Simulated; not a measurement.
# V_Al (−1) in a 56-atom cell of SrAl2S4 (Cccm)

Wanted: the geometry of V_Al at charge −1 in SrAl2S4 (Cccm), and the states that it brings. We take a cell of 56 host atoms with 1 Al taken out.

Calculated with an electronic-structure code; plane-wave PAW DFT, PBEsol and LDA; relaxation and single points of a defect supercell at fixed charge in a uniform background.

## 1. The structure

The cell holds 55 atoms: 8 Sr, 15 Al and 32 S. Cell: a = 14.695 Å, b = 11.978 Å, c = 11.937 Å, α = 75.8°, β = 52.2°, γ = 52.0°. It derives from SrAl2S4 (space group Cccm). Nearest the centre at fractional (0.619, 0.381, 0.620): S30 at 2.25 Å, S47 at 2.27 Å, S53 at 2.27 Å, S27 at 2.29 Å, Al13 at 2.95 Å, Al14 at 2.98 Å, S25 at 3.71 Å, Sr4 at 3.76 Å. The cell carries charge −1.

The host's dielectric constants go in as inputs: (5.15, 4.65, 4.64) for the electrons alone, (9.32, 8.46, 7.92) with the ions, computed on the host (DFPT, PBEsol).

The cell's shortest repeat is 11.8 Å.

## 2. Relaxing the atoms, PBEsol

Random displacements of about 0.05 Å break the site symmetry at the start, so that the relaxation can reach a distorted minimum if there is one. Forces are taken at one point at (¼, ¼, ¼). The cell holds 1 electron more than the neutral one, with a uniform background that keeps it neutral on the whole.

Input file qm1.relax/input.yaml:

```yaml
crystal:
  lattice:
    - [0.0, 10.36681709, 10.41477452]
    - [5.91708563, 0.0, 10.41477452]
    - [5.91708563, 10.36681709, 0.0]
  atoms:
    - { symbol: Sr, position: [0.375, 0.875, 0.125] }
    - { symbol: Sr, position: [0.375, 0.875, 0.625] }
    - { symbol: Sr, position: [0.875, 0.375, 0.125] }
    - { symbol: Sr, position: [0.875, 0.375, 0.625] }
    - { symbol: Sr, position: [0.125, 0.625, 0.375] }
    - { symbol: Sr, position: [0.125, 0.625, 0.875] }
    - { symbol: Sr, position: [0.625, 0.125, 0.375] }
    - { symbol: Sr, position: [0.625, 0.125, 0.875] }
    - { symbol: Al, position: [0.11860939, 0.88139061, 0.11981368] }
    - { symbol: Al, position: [0.11860939, 0.88139061, 0.61981368] }
    - { symbol: Al, position: [0.61860939, 0.38139061, 0.11981368] }
    - { symbol: Al, position: [0.38139061, 0.61860939, 0.38018632] }
    - { symbol: Al, position: [0.38139061, 0.61860939, 0.88018632] }
    - { symbol: Al, position: [0.88139061, 0.11860939, 0.38018632] }
    - { symbol: Al, position: [0.88139061, 0.11860939, 0.88018632] }
    - { symbol: Al, position: [0.36981368, 0.13018632, 0.36860939] }
    - { symbol: Al, position: [0.36981368, 0.13018632, 0.86860939] }
    - { symbol: Al, position: [0.86981368, 0.63018632, 0.36860939] }
    - { symbol: Al, position: [0.86981368, 0.63018632, 0.86860939] }
    - { symbol: Al, position: [0.13018632, 0.36981368, 0.13139061] }
    - { symbol: Al, position: [0.13018632, 0.36981368, 0.63139061] }
    - { symbol: Al, position: [0.63018632, 0.86981368, 0.13139061] }
    - { symbol: Al, position: [0.63018632, 0.86981368, 0.63139061] }
    - { symbol: S, position: [0.32363615, 0.67636385, 0.09106717] }
    - { symbol: S, position: [0.32363615, 0.67636385, 0.59106717] }
    - { symbol: S, position: [0.82363615, 0.17636385, 0.09106717] }
    - { symbol: S, position: [0.82363615, 0.17636385, 0.59106717] }
    - { symbol: S, position: [0.17636385, 0.82363615, 0.40893283] }
    - { symbol: S, position: [0.17636385, 0.82363615, 0.90893283] }
    - { symbol: S, position: [0.67636385, 0.32363615, 0.40893283] }
    - { symbol: S, position: [0.67636385, 0.32363615, 0.90893283] }
    - { symbol: S, position: [0.34106717, 0.15893283, 0.07363615] }
    - { symbol: S, position: [0.34106717, 0.15893283, 0.57363615] }
    - { symbol: S, position: [0.84106717, 0.65893283, 0.07363615] }
    - { symbol: S, position: [0.84106717, 0.65893283, 0.57363615] }
    - { symbol: S, position: [0.15893283, 0.34106717, 0.42636385] }
    - { symbol: S, position: [0.15893283, 0.34106717, 0.92636385] }
    - { symbol: S, position: [0.65893283, 0.84106717, 0.42636385] }
    - { symbol: S, position: [0.65893283, 0.84106717, 0.92636385] }
    - { symbol: S, position: [0.41743096, 0.91743096, 0.33256904] }
    - { symbol: S, position: [0.41743096, 0.91743096, 0.83256904] }
    - { symbol: S, position: [0.91743096, 0.41743096, 0.33256904] }
    - { symbol: S, position: [0.91743096, 0.41743096, 0.83256904] }
    - { symbol: S, position: [0.08256904, 0.08256904, 0.16743096] }
    - { symbol: S, position: [0.08256904, 0.08256904, 0.66743096] }
    - { symbol: S, position: [0.58256904, 0.58256904, 0.16743096] }
    - { symbol: S, position: [0.58256904, 0.58256904, 0.66743096] }
    - { symbol: S, position: [0.08256904, 0.58256904, 0.16743096] }
    - { symbol: S, position: [0.08256904, 0.58256904, 0.66743096] }
    - { symbol: S, position: [0.58256904, 0.08256904, 0.16743096] }
    - { symbol: S, position: [0.58256904, 0.08256904, 0.66743096] }
    - { symbol: S, position: [0.41743096, 0.41743096, 0.33256904] }
    - { symbol: S, position: [0.41743096, 0.41743096, 0.83256904] }
    - { symbol: S, position: [0.91743096, 0.91743096, 0.33256904] }
    - { symbol: S, position: [0.91743096, 0.91743096, 0.83256904] }
  host:
    repeats: [1, 1, 1]
    atoms:
      - { symbol: Sr, position: [0.375, 0.875, 0.125] }
      - { symbol: Sr, position: [0.375, 0.875, 0.625] }
      # ... 54 more atoms of the perfect host
total_charge: -1
basis:
  ecutwfc: 420
  xc_grid: 2
hamiltonian:
  xc: pbesol
kpoints:
  mp_grid: { grid: [1, 1, 1], shift: [0.25, 0.25, 0.25] }
scf:
  occupations: { method: fixed }
  max_iter: 100
output:
  forces: true
  charged_corrections:
    epsilon: [5.15, 4.65, 4.64]
    static_epsilon: [9.32, 8.46, 7.92]
    defect_position: [0.619155, 0.380845, 0.62021]
relax:
  f_tol: 0.02
  max_steps: 80
  random_displacement: { amplitude: 0.05, seed: 4404 }
checkpoint:
  write: "../qm1.relax.run"
  compress: false
  write_wavefunctions: true
  write_every: 100000
```

Command:

```
dft run input.yaml --threads 8 --pin off --max-ram 22609MiB --backend cpu --events-out ev --progress --plain --runs-dir out
```

Numbers of over 12 decimals in the logs are rounded to 6 here.

Log:

```text
[... repeated set-up lines and file paths are left out, and long positions are rounded to six places ...]
Engine: dft, aarch64-unknown-linux-gnu
Pseudopotentials: kind: paw
Pseudopotential: Sr, paw, valence charge 10, recommended cutoff 420 eV (normal), Sr.paw
Pseudopotential: Al, paw, valence charge 3, recommended cutoff 420 eV (normal), Al.paw
Pseudopotential: S, paw, valence charge 6, recommended cutoff 420 eV (normal), S.paw
Functional definition: PBEsol
  exchange = pbesol_x
  correlation = pbesol_c
Crystal: 55 atoms, lattice volume = 1277.713 Å³
Basis set: ecut = 420 eV, 24919 PW (Γ), exchange–correlation on 200×162×160 points (8 copies of the dense FFT grid, shifted against one another)
Bands: 214, of which v1, the nominal top of the filled ones, is band 159 counted from 1 (158 counted from 0)
Symmetry: 1 space group operations
k-points: 1
Non-local potential: Sr, projectors of the file, l = 0: 3, l = 1: 2, l = 2: 2
Non-local potential: Al, projectors of the file, l = 0: 2, l = 1: 2, l = 2: 1
Non-local potential: S, projectors of the file, l = 0: 2, l = 1: 2, l = 2: 2
PAW form: soft (Blöchl's): semilocal exchange-correlation on the pseudo side does not see the compensation charge
PAW frozen core: Sr, regenerated for the run's functional, and the local potential with it (the file was generated under x = pbe(κ = 0.804, μ = 0.219515), c = pbe(β = 0.066725))
PAW frozen core: Al, regenerated for the run's functional, and the local potential with it (the file was generated under x = pbe(κ = 0.804, μ = 0.219515), c = pbe(β = 0.066725))
PAW frozen core: S, regenerated for the run's functional, and the local potential with it (the file was generated under x = pbe(κ = 0.804, μ = 0.219515), c = pbe(β = 0.066725))
PAW one-centre angular grid: Sr, 110 points (default); XC on 64 Gauss nodes
PAW one-centre angular grid: Al, 110 points (default); XC on 64 Gauss nodes
PAW one-centre angular grid: S, 110 points (default); XC on 64 Gauss nodes
Initial density: superposition of atomic densities (neutral atoms scaled as one to the charged cell's electrons: chi_scale 0, normalization atom), corrected by the library's trained network
Initial wavefunctions: pseudopotential atomic-orbital guess
Functional: x = pbesol(κ = 0.804, μ = 0.123457), c = pbesol(β = 0.046)
SCF iter   1: F=—  HF=-64192.930915 eV  |F-HF|=—  |Δ(HF+E_count)|=         —  Δρ=7.29e-3  dr2=1.77e0  ethr=1.77e-3  ⟨swp⟩=11.0  Hψ=754  notcnv=0  defer=51
preconditioner: auto → Resta (q_TF=auto, 2.164 Å⁻¹)  ε∞=3.5  [insulator: Δε(μ)=0.027 eV  Ē_g=11.433 eV  n_scr=192 (ndim 8)  ℏωp=18.1 eV  f_vac=0.036  ε∞_Penn≈3.5]
SCF iter   2: F=—  HF=-64193.565778 eV  |F-HF|=—  |Δ(HF+E_count)|=   6.35e-1  Δρ=1.28e-2  dr2=6.56e0  ethr=5.55e-4  ⟨swp⟩=3.0  Hψ=326  notcnv=0  defer=53  recentre
SCF iter   3: F=—  HF=-64192.804733 eV  |F-HF|=—  |Δ(HF+E_count)|=   7.61e-1  Δρ=8.54e-3  dr2=2.79e0  ethr=5.55e-4  ⟨swp⟩=3.0  Hψ=264  notcnv=0  defer=53
SCF iter   4: F=—  HF=-64193.097666 eV  |F-HF|=—  |Δ(HF+E_count)|=   2.93e-1  Δρ=1.02e-2  dr2=4.20e0  ethr=5.55e-4  ⟨swp⟩=3.0  Hψ=232  notcnv=0  defer=53
SCF iter   5: F=—  HF=-64192.970140 eV  |F-HF|=—  |Δ(HF+E_count)|=   1.28e-1  Δρ=9.66e-3  dr2=3.73e0  ethr=5.55e-4  ⟨swp⟩=2.0  Hψ=166  notcnv=0  defer=51
SCF iter   6: F=—  HF=-64192.931663 eV  |F-HF|=—  |Δ(HF+E_count)|=   3.85e-2  Δρ=9.06e-3  dr2=3.33e0  ethr=5.55e-4  ⟨swp⟩=1.0  Hψ=163  notcnv=0  defer=51
SCF iter   7: F=—  HF=-64192.765816 eV  |F-HF|=—  |Δ(HF+E_count)|=   1.66e-1  Δρ=8.51e-3  dr2=2.89e0  ethr=5.55e-4  ⟨swp⟩=2.0  Hψ=164  notcnv=0  defer=51
SCF iter   8: F=—  HF=-64192.794056 eV  |F-HF|=—  |Δ(HF+E_count)|=   2.82e-2  Δρ=8.21e-3  dr2=2.70e0  ethr=5.55e-4  ⟨swp⟩=1.0  Hψ=222  notcnv=0  defer=51
SCF iter   9: F=—  HF=-64192.772871 eV  |F-HF|=—  |Δ(HF+E_count)|=   2.12e-2  Δρ=8.01e-3  dr2=2.58e0  ethr=5.55e-4  ⟨swp⟩=1.0  Hψ=163  notcnv=0  defer=51
SCF iter  10: F=—  HF=-64192.732115 eV  |F-HF|=—  |Δ(HF+E_count)|=   4.08e-2  Δρ=7.32e-3  dr2=2.15e0  ethr=5.55e-4  ⟨swp⟩=1.0  Hψ=163  notcnv=0  defer=51
SCF iter  11: F=—  HF=-64192.726084 eV  |F-HF|=—  |Δ(HF+E_count)|=   6.03e-3  Δρ=4.30e-3  dr2=7.33e-1  ethr=5.55e-4  ⟨swp⟩=1.0  Hψ=163  notcnv=0  defer=51
SCF iter  12: F=—  HF=-64192.726701 eV  |F-HF|=—  |Δ(HF+E_count)|=   6.17e-4  Δρ=4.27e-3  dr2=6.12e-1  ethr=2.31e-4  ⟨swp⟩=1.0  Hψ=163  notcnv=0  defer=51
SCF iter  13: F=—  HF=-64192.725680 eV  |F-HF|=—  |Δ(HF+E_count)|=   1.02e-3  Δρ=4.75e-3  dr2=8.81e-1  ethr=1.92e-4  ⟨swp⟩=1.0  Hψ=163  notcnv=0  defer=51
SCF iter  14: F=—  HF=-64192.746679 eV  |F-HF|=—  |Δ(HF+E_count)|=   2.10e-2  Δρ=7.82e-3  dr2=2.44e0  ethr=1.92e-4  ⟨swp⟩=1.0  Hψ=163  notcnv=0  defer=51  recentre
SCF iter  15: F=—  HF=-64192.731677 eV  |F-HF|=—  |Δ(HF+E_count)|=   1.50e-2  Δρ=7.27e-3  dr2=2.13e0  ethr=1.92e-4  ⟨swp⟩=1.0  Hψ=163  notcnv=0  defer=51
SCF iter  16: F=—  HF=-64192.724785 eV  |F-HF|=—  |Δ(HF+E_count)|=   6.89e-3  Δρ=2.86e-3  dr2=3.28e-1  ethr=1.92e-4  ⟨swp⟩=1.0  Hψ=163  notcnv=0  defer=51
SCF iter  17: F=—  HF=-64192.725042 eV  |F-HF|=—  |Δ(HF+E_count)|=   2.57e-4  Δρ=3.59e-3  dr2=5.21e-1  ethr=1.03e-4  ⟨swp⟩=1.0  Hψ=163  notcnv=0  defer=51
SCF iter  18: F=—  HF=-64192.724473 eV  |F-HF|=—  |Δ(HF+E_count)|=   5.69e-4  Δρ=1.75e-4  dr2=7.09e-4  ethr=1.03e-4  ⟨swp⟩=1.0  Hψ=163  notcnv=0  defer=51
SCF iter  19: F=—  HF=-64192.725566 eV  |F-HF|=—  |Δ(HF+E_count)|=   1.09e-3  Δρ=7.96e-4  dr2=2.56e-2  ethr=2.23e-7  ⟨swp⟩=4.0  Hψ=217  notcnv=0  defer=53
SCF iter  20: F=—  HF=-64192.725652 eV  |F-HF|=—  |Δ(HF+E_count)|=   8.58e-5  Δρ=1.72e-3  dr2=1.19e-1  ethr=2.23e-7  ⟨swp⟩=1.0  Hψ=163  notcnv=0  defer=53  recentre
SCF iter  21: F=—  HF=-64192.725630 eV  |F-HF|=—  |Δ(HF+E_count)|=   2.13e-5  Δρ=1.54e-3  dr2=9.62e-2  ethr=2.23e-7  ⟨swp⟩=1.0  Hψ=163  notcnv=0  defer=53
SCF iter  22: F=—  HF=-64192.725544 eV  |F-HF|=—  |Δ(HF+E_count)|=   8.66e-5  Δρ=1.67e-4  dr2=1.12e-3  ethr=2.23e-7  ⟨swp⟩=1.0  Hψ=163  notcnv=0  defer=53
SCF iter  23: F=—  HF=-64192.725545 eV  |F-HF|=—  |Δ(HF+E_count)|=   1.74e-6  Δρ=2.81e-4  dr2=3.19e-3  ethr=2.23e-7  ⟨swp⟩=1.0  Hψ=163  notcnv=0  defer=53  recentre
SCF iter  24: F=—  HF=-64192.725543 eV  |F-HF|=—  |Δ(HF+E_count)|=   2.78e-6  Δρ=2.30e-5  dr2=2.12e-5  ethr=2.23e-7  ⟨swp⟩=1.0  Hψ=163  notcnv=0  defer=53
SCF iter  25: F=-64192.725541 eV  HF=-64192.725543 eV  |F-HF|=1.18e-6  |Δ(HF+E_count)|=   1.76e-8  Δρ=7.24e-6  dr2=1.49e-6  ethr=3.14e-9  ⟨swp⟩=2.0  Hψ=382  notcnv=0
SCF 1 converged in 25 iterations: F = -64192.725541 eV  dr2 = 1.49e-6
  greatest PAW one-centre occupation: 0.986 electrons in one spin orbital (limit 2), on the Sr atom at site 1 (counted from 0), in its partial waves of l = 0
[...]
relax step   8: F+E_penalty+E_count = -64193.52521909 eV  Δ(F+E_penalty+E_count) = -1.366e-2 eV  max|allowed force component| = 2.616e-2 eV/Å  Δτ_max = 0.0676 Å  (11 SCF iters, dr2 threshold 5.82e-6 eV, accepted)
relax step   9: F+E_penalty+E_count = -64193.52645712 eV  Δ(F+E_penalty+E_count) = -1.238e-3 eV  max|allowed force component| = 2.883e-2 eV/Å  Δτ_max = 0.0172 Å  (11 SCF iters, accepted)
relax step  10: F+E_penalty+E_count = -64193.52892114 eV  Δ(F+E_penalty+E_count) = -2.464e-3 eV  max|allowed force component| = 3.359e-2 eV/Å  Δτ_max = 0.0668 Å  (12 SCF iters, accepted)
relax step  11: F+E_penalty+E_count = -64193.49932120 eV  Δ(F+E_penalty+E_count) = +2.960e-2 eV  max|allowed force component| = 2.296e-1 eV/Å  Δτ_max = 0.0551 Å  (14 SCF iters, dr2 threshold 1.13e-6 eV, rejected (line search))
relax step  12: F+E_penalty+E_count = -64193.53007775 eV  Δ(F+E_penalty+E_count) = -1.157e-3 eV  max|allowed force component| = 1.728e-2 eV/Å  Δτ_max = 0.0276 Å  (14 SCF iters, accepted)
relax step  13: F+E_penalty+E_count = -64193.53124276 eV  Δ(F+E_penalty+E_count) = -1.165e-3 eV  max|allowed force component| = 2.801e-2 eV/Å  Δτ_max = 0.0767 Å  (14 SCF iters, accepted)
relax step  14: F+E_penalty+E_count = -64193.53177102 eV  Δ(F+E_penalty+E_count) = -5.283e-4 eV  max|allowed force component| = 1.836e-2 eV/Å  Δτ_max = 0.0172 Å  (11 SCF iters, accepted)
relax step  15: F+E_penalty+E_count = -64193.53204643 eV  Δ(F+E_penalty+E_count) = -2.754e-4 eV  max|allowed force component| = 8.845e-3 eV/Å  Δτ_max = 0.0143 Å  (9 SCF iters, accepted)
SCF iter   1: F=—  HF=-64193.541310 eV  |F-HF|=—  |Δ(HF+E_count)|=         —  Δρ=2.76e-3  dr2=3.03e-1  ethr=7.95e-4  ⟨swp⟩=4.0  Hψ=274  notcnv=0  defer=53
SCF iter   2: F=—  HF=-64193.813618 eV  |F-HF|=—  |Δ(HF+E_count)|=   2.72e-1  Δρ=1.14e-2  dr2=5.37e0  ethr=9.53e-5  ⟨swp⟩=3.0  Hψ=324  notcnv=0  defer=53  recentre
SCF iter   3: F=—  HF=-64193.534350 eV  |F-HF|=—  |Δ(HF+E_count)|=   2.79e-1  Δρ=1.15e-3  dr2=4.74e-2  ethr=9.53e-5  ⟨swp⟩=3.0  Hψ=272  notcnv=0  defer=53
SCF iter   4: F=—  HF=-64193.532328 eV  |F-HF|=—  |Δ(HF+E_count)|=   2.02e-3  Δρ=7.12e-4  dr2=1.70e-2  ethr=1.49e-5  ⟨swp⟩=1.0  Hψ=166  notcnv=0  defer=53
SCF iter   5: F=—  HF=-64193.531554 eV  |F-HF|=—  |Δ(HF+E_count)|=   7.74e-4  Δρ=3.69e-4  dr2=5.03e-3  ethr=5.34e-6  ⟨swp⟩=2.0  Hψ=170  notcnv=0  defer=51
SCF iter   6: F=—  HF=-64193.531520 eV  |F-HF|=—  |Δ(HF+E_count)|=   3.38e-5  Δρ=2.87e-4  dr2=2.86e-3  ethr=1.58e-6  ⟨swp⟩=1.0  Hψ=166  notcnv=0  defer=48
SCF iter   7: F=—  HF=-64193.531441 eV  |F-HF|=—  |Δ(HF+E_count)|=   7.91e-5  Δρ=1.50e-4  dr2=7.17e-4  ethr=9.01e-7  ⟨swp⟩=1.0  Hψ=166  notcnv=0  defer=48
SCF iter   8: F=—  HF=-64193.531363 eV  |F-HF|=—  |Δ(HF+E_count)|=   7.76e-5  Δρ=1.47e-4  dr2=8.10e-4  ethr=2.26e-7  ⟨swp⟩=1.0  Hψ=166  notcnv=0  defer=48
SCF iter   9: F=—  HF=-64193.531369 eV  |F-HF|=—  |Δ(HF+E_count)|=   5.87e-6  Δρ=4.47e-5  dr2=6.77e-5  ethr=2.26e-7  ⟨swp⟩=1.0  Hψ=166  notcnv=0  defer=48
SCF iter  10: F=—  HF=-64193.532352 eV  |F-HF|=—  |Δ(HF+E_count)|=   9.83e-4  Δρ=1.08e-5  dr2=4.53e-6  ethr=2.13e-8  ⟨swp⟩=2.0  Hψ=216  notcnv=0  defer=48
SCF iter  11: F=-64193.532352 eV  HF=-64193.532352 eV  |F-HF|=7.77e-8  |Δ(HF+E_count)|=   4.31e-8  Δρ=1.69e-6  dr2=9.49e-8  ethr=3.14e-11  ⟨swp⟩=4.0  Hψ=752  notcnv=0
SCF 16 converged in 11 iterations: F = -64193.532352 eV  dr2 = 9.49e-8
relax step  16: F+E_penalty+E_count = -64193.53235204 eV  Δ(F+E_penalty+E_count) = -3.056e-4 eV  max|allowed force component| = 9.136e-3 eV/Å  Δτ_max = 0.0333 Å  (11 SCF iters, accepted)
NSCF: frozen V_eff on 1 k-points
the band table was solved once a step of the walk had ended and its energy, with any forces and stress, was formed, with the checks that follow a solve (1177 applications of the Hamiltonian). They found nothing against the state; [...]
SCF converged after 11 iterations
Free energy (F): -64193.532352 eV
Harris-Foulkes:  -64193.532352 eV  (|F-HF|=7.77e-8)
Internal energy: -64193.532352 eV  (E = F + TS)
E sigma→0 (E₀):  -64193.532352 eV
Fermi energy:    4.760608 eV
--- Per-component energies (eV) ---
  E_band       = -1023.537493
  E_kinetic    = 5762.855679
  E_local      = -10325.062602  (includes V_loc(G=0)·N_el)
  E_nonlocal   = 2694.640451
  E_hartree    = 2975.270094
  E_xc         = -5065.249062
  E_vxc        = -4557.724384  (∫ρ·V_xc dr)
  E_paw        = -46672.877031  (= ΣΔE_a)
  E_vpaw       = -548.786873  (= ΣTr[D̂ρ^β])
  E_aug_tail   = 0.000002  (compensation charges beyond the density's cutoff)
  E_ewald      = -13566.454126
  E_core_change = 3.344242  (= ΣΔE_core)
  E_smearing   = -0.000000  (= −TS)
  E_closure    = 0.000000  (closes the sum)
  E_deformation_potential = -12.093208  (in the stress; not in F)
  Σ components = -64193.532352   (vs F -64193.532352, Δ=0.00e0)
--- Forces (eV/Å), atoms counted from 1 ---
  atom   1  Sr    -0.00089294     0.00145709    -0.00046962
  atom   2  Sr     0.00017222    -0.00219773     0.00133407
  [... 1 atom left out ...]
  atom   4  Sr    -0.00096852     0.00172145    -0.00190045
  [... 3 atoms left out ...]
  atom   8  Sr    -0.00108312     0.00195697     0.00142714
  [... 4 atoms left out ...]
  atom  13  Al     0.00142552     0.00181756    -0.00672671
  atom  14  Al     0.00082006     0.00436250    -0.00159963
  [... 10 atoms left out ...]
  atom  25  S     -0.00195338    -0.00131300     0.00150246
  [... 1 atom left out ...]
  atom  27  S     -0.00072483    -0.00049377     0.00298570
  [... 2 atoms left out ...]
  atom  30  S     -0.00144365    -0.00356076     0.00365431
  [... 11 atoms left out ...]
  atom  42  S     -0.00102316    -0.00008028     0.00016719
  [... 4 atoms left out ...]
  atom  47  S      0.00024663    -0.00355968    -0.00425165
  [... 5 atoms left out ...]
  atom  53  S      0.00439630     0.00268779     0.00868486
  [... 2 atoms left out ...]
  max |Σ_I F_I| component: 5.86e-5 eV/Å
--- Charged-cell corrections in eV (Makov–Payne, q = -1.000 e, ε = [9.320, 8.460, 7.920]) ---
  F (periodic)     = -64193.532352  (uncorrected; the corrections below are reported, never added to it)
  E_corr1          = +0.223219  (monopole, q²α_M/2ε̄L, of the cell on which ε is isotropic)
  F Makov-Payne    = -64193.309133  (F + E_corr1; no measured alignment; for a localised charge, not one spread in a band: unchecked)
  no potential alignment in this run, which stands beside a crystal: run the host's input off dft write-host-input, and read the two finished runs by dft place-levels (neither reads a slab, a wire or a sheet, whose cell leaves a vacuum)
--- Band table (eV) ---
  k-point 0: bands = ["-29.3904", "-29.3521", "-29.2912", "-29.2511", [... 206 left out ...] "10.4666", "10.5245", "10.5928", "10.6204"]
--- Relaxed structure (16 steps of the walk, 15 accepted, 0 SCFs on fresh bases) ---
  F+E_penalty+E_count = -64193.53235204 eV   max|allowed force component| = 9.136e-3 eV/Å
  atoms:
    - { symbol: Sr, position: [0.374832, 0.874387, 0.123810] }
    - { symbol: Sr, position: [0.375695, 0.870723, 0.626264] }
    [... 1 atom left out ...]
    - { symbol: Sr, position: [0.865958, 0.372727, 0.624933] }
    [... 3 atoms left out ...]
    - { symbol: Sr, position: [0.633140, 0.131730, 0.856451] }
    [... 4 atoms left out ...]
    - { symbol: Al, position: [0.381753, 0.620233, 0.875774] }
    - { symbol: Al, position: [0.877748, 0.118251, 0.392311] }
    [... 10 atoms left out ...]
    - { symbol: S, position: [0.315786, 0.685236, 0.593335] }
    [... 1 atom left out ...]
    - { symbol: S, position: [0.858126, 0.147364, 0.582792] }
    [... 2 atoms left out ...]
    - { symbol: S, position: [0.671130, 0.313965, 0.430056] }
    [... 11 atoms left out ...]
    - { symbol: S, position: [0.920789, 0.415944, 0.329265] }
    [... 4 atoms left out ...]
    - { symbol: S, position: [0.577630, 0.590735, 0.674535] }
    [... 5 atoms left out ...]
    - { symbol: S, position: [0.435041, 0.424815, 0.793734] }
    [... 2 atoms left out ...]
```

The job ended after 2.2 min (8 threads of Arm Neoverse V2, shared host; peak memory 1.9 GiB; 16 min of CPU time).

The steps of the relaxation:

| step | energy less that of the first step (eV) | largest force component (eV/Å) |
| --- | --- | --- |
| 1 | 0.0000 | 1.2993 |
| 2 | -0.6297 | 0.4966 |
| 3 | -0.7510 | 0.0540 |
| 4 | -0.7590 | 0.0943 |
| 5 | -0.7702 | 0.1024 |
| 6 | -0.7831 | 0.0721 |
| 7 | -0.7860 | 0.1084 |
| 8 | -0.7997 | 0.0262 |
| 9 | -0.8009 | 0.0288 |
| 10 | -0.8034 | 0.0336 |
| 11 | -0.7738 | 0.2296 |
| 12 | -0.8045 | 0.0173 |
| 13 | -0.8057 | 0.0280 |
| 14 | -0.8062 | 0.0184 |
| 15 | -0.8065 | 0.0088 |
| 16 | -0.8068 | 0.0091 |

Relaxation step 11 was tried and not accepted.

The atoms that moved most (Å, from the sites as typed, ahead of the random displacement, the mean shift of all atoms taken out):

| atom | dx | dy | dz | length |
| --- | --- | --- | --- | --- |
| S53 | -0.181 | -0.223 | 0.262 | 0.389 |
| S27 | -0.216 | 0.269 | 0.059 | 0.350 |
| S30 | 0.073 | 0.162 | -0.154 | 0.235 |
| Sr8 | -0.065 | -0.111 | 0.156 | 0.203 |
| Sr4 | -0.009 | -0.097 | -0.116 | 0.152 |
| Sr3 | 0.072 | 0.069 | -0.076 | 0.125 |
| Al14 | 0.075 | 0.085 | -0.040 | 0.120 |
| Al10 | 0.043 | -0.106 | 0.016 | 0.116 |

The largest force component ends at 0.0091 eV/Å, within the tolerance of 0.02 eV/Å. The energy fell by 0.81 eV, counted from the randomly displaced start.

The atoms nearest to the centre after the run:

| atom | distance (Å) |
| --- | --- |
| S53 | 1.948 |
| S30 | 2.089 |
| S47 | 2.353 |
| S27 | 2.642 |
| Al14 | 2.922 |
| Al13 | 2.935 |
| Sr8 | 3.575 |
| Sr4 | 3.610 |

[end of part 1 of 2]

[Logs are printed without paths, hosts, clocks, repeated set-up lines and the standing remarks that a program may print on its own settings, such as how far it seeks lower states.]

[Hosts, paths, dates, database ids (printed as entryN), source tags and the programs' standing remarks are cut or masked in the printed files.]

[A defect's name tells the site on which it was built; relaxed atoms can leave that site.]

[For some hosts the program warned that the k-mesh of the response run may be too coarse for force constants and the static dielectric constant; such warnings are not shown here.]
